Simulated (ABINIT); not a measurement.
# WSe2 (P6_3/mmc): a self-consistent loop beyond G0W0, cycle by cycle, part 2 of 3

Aim: iterate the self-energy on WSe2 (P6_3/mmc) and follow the gap from cycle to cycle.

ABINIT 10.8.3; PBE and many-body steps on it, plane waves. Known limits of the many-body steps: not at the basis limit; no spin-orbit coupling; coarse k mesh.

So far. Step 5 (evGW0, cycle 1): Against G0W0 in ABINIT (3×3×1 mesh, 174 bands, screening to 106.1 eV, Godby-Needs plasmon pole), the gap moves by +0.129 eV. This first cycle still uses the starting levels; it takes the full correction, at all points of the mesh, and its linearised value is 1.901 eV. Step 6 (evGW0, cycle 2): Against the cycle before, the gap moves by −0.073 eV.

The database entry behind the starting cell differs from later determinations by our own check (a about 0.2 % long), so it need not match the best structure at ambient conditions.

**7. evGW0, cycle 3**

Level of this step: evGW0 on PBE, plane waves, norm-conserving pseudopotentials (ABINIT).

Contents of run.abi:

```
acell 3*1.0 Angstrom
rprim 
  3.290000000028 -0.000000000007 0.000000000000
  -1.645000000008 2.849223578479 0.000000000000
  0.000000000000 0.000000000000 12.970000000000
ntypat 2
znucl 74 34
natom 6
typat 1 1 2 2 2 2
xred 
  0.333333333333 0.666666666667 0.250000000000
  0.666666666667 0.333333333333 0.750000000000
  0.333333333333 0.666666666667 0.621000000000
  0.666666666667 0.333333333333 0.121000000000
  0.333333333333 0.666666666667 0.879000000000
  0.666666666667 0.333333333333 0.379000000000
pp_dirpath "pseudos"
pseudos "W.upf, Se.upf"
ecut 58
ngkpt 3 3 1
nshiftk 1
shiftk 0 0 0
kptopt 1
chksymbreak 0
istwfk *1
occopt 1
irdwfk 1
optdriver 4
nband 174
gwcalctyp 10
ecutsigx 58
symsigma 1
nkptgw 3
kptgw 
  0.0000000000 0.0000000000 0.0000000000
  0.3333333333 0.0000000000 0.0000000000
  0.3333333333 0.3333333333 0.0000000000
bdgw 
  49 68
  49 68
  49 68
ecuteps 3.9
irdscr 1
ppmodel 1
irdqps 1
indata_prefix "in"
outdata_prefix "out"
tmpdata_prefix "tmp"
```

On the command line:

```
$ OMP_NUM_THREADS=1 mpirun -n 4 abinit run.abi > log
```

The program printed:

```text
.Version 10.8.3 of ABINIT. v10.8.2 released Aug 2026.

 Symmetries : space group P6_3/m m c (#194); Bravais hP (primitive hexag.)
[... echo of the input left out ...]
== DATASET  1 ==================================================================
-   mpi_nproc: 4, omp_nthreads: 1 (-1 if OMP is not activated)

--- !DatasetInfo
iteration_state: {dtset: 1, }
dimensions: {natom: 6, nkpt: 3, mband: 174, nsppol: 1, nspinor: 1, nspden: 1, mpw: 17365, }
cutoff_energies: {ecut:  58.0, pawecutdg:  -1.0, }
[...]
Convergence of QP corrections
 >>>>> For spin  1 <<<<<
.  kptgw no:  1; Maximum DeltaE = (   0.000   0.000) for band index: 17
.  kptgw no:  2; Maximum DeltaE = (   0.000   0.000) for band index: 20
.  kptgw no:  3; Maximum DeltaE = (  -0.001   0.000) for band index: 20

== END DATASET(S) ==============================================================
================================================================================

 -outvars: echo values of variables after computation  --------
           etotal      0.0000000000E+00
            nband         174
             nkpt           3
          spgroup         194
 [... the other variables as echoed above ...]

 Calculation completed.
```

Run time: 66 s. Hardware: 4 MPI ranks of Arm Neoverse V2, shared host; peak memory 3.1 GiB; 4.4 min of CPU time.

Numbers from this step:

```yaml
quasiparticle_gap_on_the_points_computed: 1.970 eV
gap_of_the_density_functional_on_the_mesh: 1.330 eV
k_of_the_valence_top: 0, 0, 0
k_of_the_conduction_bottom: 0.3333, 0.3333, 0
least_direct_quasiparticle_gap_on_the_computed_points: 2.211 eV
```

Against the cycle before, the gap moves by +0.013 eV.

**8. evGW0, cycle 4**

run.abi is that of step 7.

The program printed:

```text
.Version 10.8.3 of ABINIT. v10.8.2 released Aug 2026.

 Symmetries : space group P6_3/m m c (#194); Bravais hP (primitive hexag.)
[... echo of the input left out ...]
== DATASET  1 ==================================================================
-   mpi_nproc: 4, omp_nthreads: 1 (-1 if OMP is not activated)

--- !DatasetInfo
iteration_state: {dtset: 1, }
dimensions: {natom: 6, nkpt: 3, mband: 174, nsppol: 1, nspinor: 1, nspden: 1, mpw: 17365, }
cutoff_energies: {ecut:  58.0, pawecutdg:  -1.0, }
[...]
Convergence of QP corrections
 >>>>> For spin  1 <<<<<
.  kptgw no:  1; Maximum DeltaE = (   0.000   0.000) for band index: 17
.  kptgw no:  2; Maximum DeltaE = (   0.000   0.000) for band index:  1
.  kptgw no:  3; Maximum DeltaE = (  -0.000   0.000) for band index: 20

== END DATASET(S) ==============================================================
================================================================================

 -outvars: echo values of variables after computation  --------
           etotal      0.0000000000E+00
            nband         174
             nkpt           3
          spgroup         194
 [... the other variables as echoed above ...]

 Calculation completed.
```

Elapsed: 66 s, on 4 MPI ranks; peak memory 3.1 GiB; 4.4 min of CPU time.

This step gave:

* quasiparticle gap on the points computed: 1.968 eV
* gap of the density functional on the mesh: 1.330 eV
* k of the valence top: 0, 0, 0
* k of the conduction bottom: 0.3333, 0.3333, 0
* least direct quasiparticle gap on the computed points: 2.208 eV

Against the cycle before, the gap moves by −0.002 eV.

**9. Screening, 3×3×1 mesh, 174 bands, screening to 106.1 eV**

This step: RPA screening on PBE, plane waves, norm-conserving pseudopotentials.

Changes to run.abi since step 8:

```diff
@@ -27,20 +27,13 @@
 irdwfk 1
-optdriver 4
+optdriver 3
 nband 174
+ecuteps 3.9
+inclvkb 2
+awtr 1
+symchi 1
 gwcalctyp 10
-ecutsigx 58
-symsigma 1
-nkptgw 3
-kptgw 
-  0.0000000000 0.0000000000 0.0000000000
-  0.3333333333 0.0000000000 0.0000000000
-  0.3333333333 0.3333333333 0.0000000000
-bdgw 
-  49 68
-  49 68
-  49 68
-ecuteps 3.9
-irdscr 1
-ppmodel 1
-irdqps 1
+mbpt_sciss 0.593 eV
+nqptdm 1
+qptdm 
+  0 0 0
 indata_prefix "in"
```

The program printed:

```text
.Version 10.8.3 of ABINIT. v10.8.2 released Aug 2026.

 Symmetries : space group P6_3/m m c (#194); Bravais hP (primitive hexag.)
[... echo of the input left out ...]
== DATASET  1 ==================================================================
-   mpi_nproc: 4, omp_nthreads: 1 (-1 if OMP is not activated)

--- !DatasetInfo
iteration_state: {dtset: 1, }
dimensions: {natom: 6, nkpt: 3, mband: 174, nsppol: 1, nspinor: 1, nspden: 1, mpw: 17365, }
cutoff_energies: {ecut:  58.0, pawecutdg:  -1.0, }
electrons: {nelect:   1.24000000E+02, charge:   0.00000000E+00, occopt:   1.00000000E+00, tsmear:   1.00000000E-02, }

 SCREENING: Calculation of the susceptibility and dielectric matrices

 Based on a program developped by R.W. Godby, V. Olevano, G. Onida, and L. Reining.
 Incorporated in ABINIT by V. Olevano, G.-M. Rignanese, and M. Torrent.
.Using double precision arithmetic ; gwpc =  8

[... cell and pseudopotentials left out ...]
--------------------------------------------------------------------------------

 ==== K-mesh for the wavefunctions ====
 Number of points in the irreducible wedge :     3
[... list of points left out ...]
 Together with 24 symmetry operations and time-reversal symmetry
 yields     9 points in the full Brillouin Zone.

 ==== Q-mesh for the screening function ====
 Number of points in the irreducible wedge :     3
[... list of points left out ...]
 Together with 24 symmetry operations and time-reversal symmetry
 yields     9 points in the full Brillouin Zone.

 setmesh: FFT mesh size selected  =    24x   24x  108
          total number of points  =        62208

 vcoul_init : cutoff-mode = AUXILIARY_FUNCTION
 q-points for optical limit:   1
     1)      0.000010    0.000020    0.000030

 Dielectric matrix will be calculated only for some
 selected q points provided by the user through the input variables
 nqptdm and qptdm

- screening: taking advantage of time-reversal symmetry
- Maximum band index for partially occupied states nbvw = 62
- Remaining bands to be divided among processors   nbcw = 112
- Number of bands treated by each node ~28

 rdqps: reading QP wavefunctions of the previous step
        looking for file in_QPS
 file not found, 1st iteration initialized with KS eigenelements

 screening : performing a first self-consistency
 update of the energies in W by a scissor operator
 applying a scissor operator of [eV] :   0.593

 Number of electrons calculated from density =  124.0000; Expected =  124.0000
 average of density, n =  0.151134
 r_s =    1.1646
 omega_plasma =   37.5005 [eV]

 calculating chi0 at frequencies [eV] :
  1    0.000000E+00    0.000000E+00
  2    0.000000E+00    3.750049E+01

--------------------------------------------------------------------------------
  q-point number  1        q = ( 0.000000, 0.000000, 0.000000) [r.l.u.]
--------------------------------------------------------------------------------
[... chi0 elements left out ...]
 For q-point:  0.000010 0.000020 0.000030
  dielectric constant =  15.7620
  dielectric constant without local fields =  17.2521

  Average fulfillment of the sum rule on Im[epsilon] for q-point    1 :     41.93  [%]
[... wings left out ...]
== END DATASET(S) ==============================================================
================================================================================

 -outvars: echo values of variables after computation  --------
           etotal      0.0000000000E+00
            nband         174
             nkpt           3
          spgroup         194
 [... the other variables as echoed above ...]

 Calculation completed.
```

Wall time 89 s (4 MPI ranks); peak memory 2.5 GiB.

This step gave:

```yaml
eps_infinity_with_local_fields_on_this_mesh_along_the_program_s_q_direction: 15.76
the_same_without_local_fields: 17.25
plasma_frequency: 37.50 eV
plane_waves_in_the_screening_matrix: 291
```

This screening uses the functional's bands under a rigid shift, the mean opening of the cycle before.

**10. Screening, 3×3×1 mesh, 174 bands, screening to 106.1 eV**

This step: RPA screening on PBE from quasiparticle energies, plane waves, norm-conserving pseudopotentials.

Changes to run.abi since step 9:

```diff
@@ -33,7 +33,8 @@
 symchi 1
+irdqps 1
 gwcalctyp 10
-mbpt_sciss 0.593 eV
-nqptdm 1
+nqptdm 2
 qptdm 
-  0 0 0
+  0.3333333333 0.0000000000 0.0000000000
+  0.3333333333 0.3333333333 0.0000000000
 indata_prefix "in"
```

Contents of mrgscr.stdin:

```
2
merged
q0_SCR
out_SCR
1
```

On the command line:

```
$ OMP_NUM_THREADS=1 mpirun -n 4 abinit run.abi > log; mrgscr < mrgscr.stdin
```

The program printed:

```text
.Version 10.8.3 of ABINIT. v10.8.2 released Aug 2026.

 Symmetries : space group P6_3/m m c (#194); Bravais hP (primitive hexag.)
[... echo of the input left out ...]
== DATASET  1 ==================================================================
-   mpi_nproc: 4, omp_nthreads: 1 (-1 if OMP is not activated)

--- !DatasetInfo
iteration_state: {dtset: 1, }
dimensions: {natom: 6, nkpt: 3, mband: 174, nsppol: 1, nspinor: 1, nspden: 1, mpw: 17365, }
cutoff_energies: {ecut:  58.0, pawecutdg:  -1.0, }
[...]
q-point number  2        q = ( 0.333333, 0.333333, 0.000000) [r.l.u.]
--------------------------------------------------------------------------------
[... chi0 elements left out ...]
  Average fulfillment of the sum rule on Im[epsilon] for q-point    3 :     36.90  [%]

== END DATASET(S) ==============================================================
================================================================================

 -outvars: echo values of variables after computation  --------
           etotal      0.0000000000E+00
            nband         174
             nkpt           3
          spgroup         194
 [... the other variables as echoed above ...]

 Calculation completed.
```

Run time: 23 s. Hardware: 4 MPI ranks; peak memory 1.9 GiB.

This step gave:

* plasma frequency: 37.50 eV
* plane waves in the screening matrix: 291

This screening reads the quasiparticle levels of the cycle before.

**11. evGW, cycle 1**

This step: evGW on PBE, plane waves, norm-conserving pseudopotentials.

Changes to run.abi since step 10:

```diff
@@ -27,14 +27,20 @@
 irdwfk 1
-optdriver 3
+optdriver 4
 nband 174
-ecuteps 3.9
-inclvkb 2
-awtr 1
-symchi 1
-irdqps 1
 gwcalctyp 10
-nqptdm 2
-qptdm 
+ecutsigx 58
+symsigma 1
+nkptgw 3
+kptgw 
+  0.0000000000 0.0000000000 0.0000000000
   0.3333333333 0.0000000000 0.0000000000
   0.3333333333 0.3333333333 0.0000000000
+bdgw 
+  49 68
+  49 68
+  49 68
+ecuteps 3.9
+irdscr 1
+ppmodel 1
+irdqps 1
 indata_prefix "in"
```

On the command line:

```
$ OMP_NUM_THREADS=1 mpirun -n 4 abinit run.abi > log
```

The program printed:

```text
.Version 10.8.3 of ABINIT. v10.8.2 released Aug 2026.

 Symmetries : space group P6_3/m m c (#194); Bravais hP (primitive hexag.)
[... echo of the input left out ...]
== DATASET  1 ==================================================================
-   mpi_nproc: 4, omp_nthreads: 1 (-1 if OMP is not activated)

--- !DatasetInfo
iteration_state: {dtset: 1, }
dimensions: {natom: 6, nkpt: 3, mband: 174, nsppol: 1, nspinor: 1, nspden: 1, mpw: 17365, }
cutoff_energies: {ecut:  58.0, pawecutdg:  -1.0, }
[...]
Convergence of QP corrections
 >>>>> For spin  1 <<<<<
.  kptgw no:  1; Maximum DeltaE = (   0.000   0.000) for band index: 15
.  kptgw no:  2; Maximum DeltaE = (   0.000   0.000) for band index:  1
.  kptgw no:  3; Maximum DeltaE = (   0.000   0.000) for band index:  1

== END DATASET(S) ==============================================================
================================================================================

 -outvars: echo values of variables after computation  --------
           etotal      0.0000000000E+00
            nband         174
             nkpt           3
          spgroup         194
 [... the other variables as echoed above ...]

 Calculation completed.
```

It took 66 s on 4 MPI ranks; peak memory 3.1 GiB.

This step gave:

- quasiparticle gap on the points computed: 2.032 eV
- gap of the density functional on the mesh: 1.330 eV
- k of the valence top: 0, 0, 0
- k of the conduction bottom: 0.3333, 0.3333, 0
- least direct quasiparticle gap on the computed points: 2.275 eV

Against G0W0 in ABINIT (3×3×1 mesh, 174 bands, screening to 106.1 eV, Godby-Needs plasmon pole), the gap moves by +0.131 eV.

**12. Screening, 3×3×1 mesh, 174 bands, screening to 106.1 eV**

This step: RPA screening on PBE, plane waves, norm-conserving pseudopotentials.

Changes to run.abi since step 11:

```diff
@@ -27,20 +27,13 @@
 irdwfk 1
-optdriver 4
+optdriver 3
 nband 174
+ecuteps 3.9
+inclvkb 2
+awtr 1
+symchi 1
 gwcalctyp 10
-ecutsigx 58
-symsigma 1
-nkptgw 3
-kptgw 
-  0.0000000000 0.0000000000 0.0000000000
-  0.3333333333 0.0000000000 0.0000000000
-  0.3333333333 0.3333333333 0.0000000000
-bdgw 
-  49 68
-  49 68
-  49 68
-ecuteps 3.9
-irdscr 1
-ppmodel 1
-irdqps 1
+mbpt_sciss 0.677 eV
+nqptdm 1
+qptdm 
+  0 0 0
 indata_prefix "in"
```

The program printed:

```text
.Version 10.8.3 of ABINIT. v10.8.2 released Aug 2026.

 Symmetries : space group P6_3/m m c (#194); Bravais hP (primitive hexag.)
[... echo of the input left out ...]
== DATASET  1 ==================================================================
-   mpi_nproc: 4, omp_nthreads: 1 (-1 if OMP is not activated)

--- !DatasetInfo
iteration_state: {dtset: 1, }
dimensions: {natom: 6, nkpt: 3, mband: 174, nsppol: 1, nspinor: 1, nspden: 1, mpw: 17365, }
cutoff_energies: {ecut:  58.0, pawecutdg:  -1.0, }
[...]
[... chi0 elements left out ...]
 For q-point:  0.000010 0.000020 0.000030
  dielectric constant =  15.4232
  dielectric constant without local fields =  16.8518

  Average fulfillment of the sum rule on Im[epsilon] for q-point    1 :     42.16  [%]
[... wings left out ...]
== END DATASET(S) ==============================================================
================================================================================

 -outvars: echo values of variables after computation  --------
           etotal      0.0000000000E+00
            nband         174
             nkpt           3
          spgroup         194
 [... the other variables as echoed above ...]

 Calculation completed.
```

Run time: 90 s. Hardware: 4 MPI ranks; peak memory 2.5 GiB.

Numbers from this step:

```
ε∞ with local fields, on this mesh, along the program's q direction : 15.42
the same without local fields                                       : 16.85
plasma frequency                                                    : 37.50 eV
plane waves in the screening matrix                                 : 291
```

This screening uses the functional's bands under a rigid shift, the mean opening of the cycle before.

(Part 2 of 3 ends here.)

[Paths, hosts, dates, memory and timing lines, banners, echoed tables and standing remarks are left out of the program output.]

[Logs are printed without paths, hosts, clocks, repeated set-up lines and the standing remarks that a program may print on its own settings, such as how far it seeks lower states.]

[Runs of the session that timed out or met a known fault of the program may be left out.]

[Hosts, paths, dates, database ids (printed as entryN), source tags and the programs' standing remarks are cut or masked in the printed files.]

[G0W0 gaps are taken among the corrected bands and points alone; a level outside them can change the order at an edge.]

[Where the unnamed code stands beside ABINIT at settings called matched, ABINIT's density can come from a denser mesh and the files from another edition; pairs whose starting gaps differed by over 0.03 eV were left out, so agreement reads better than it is.]
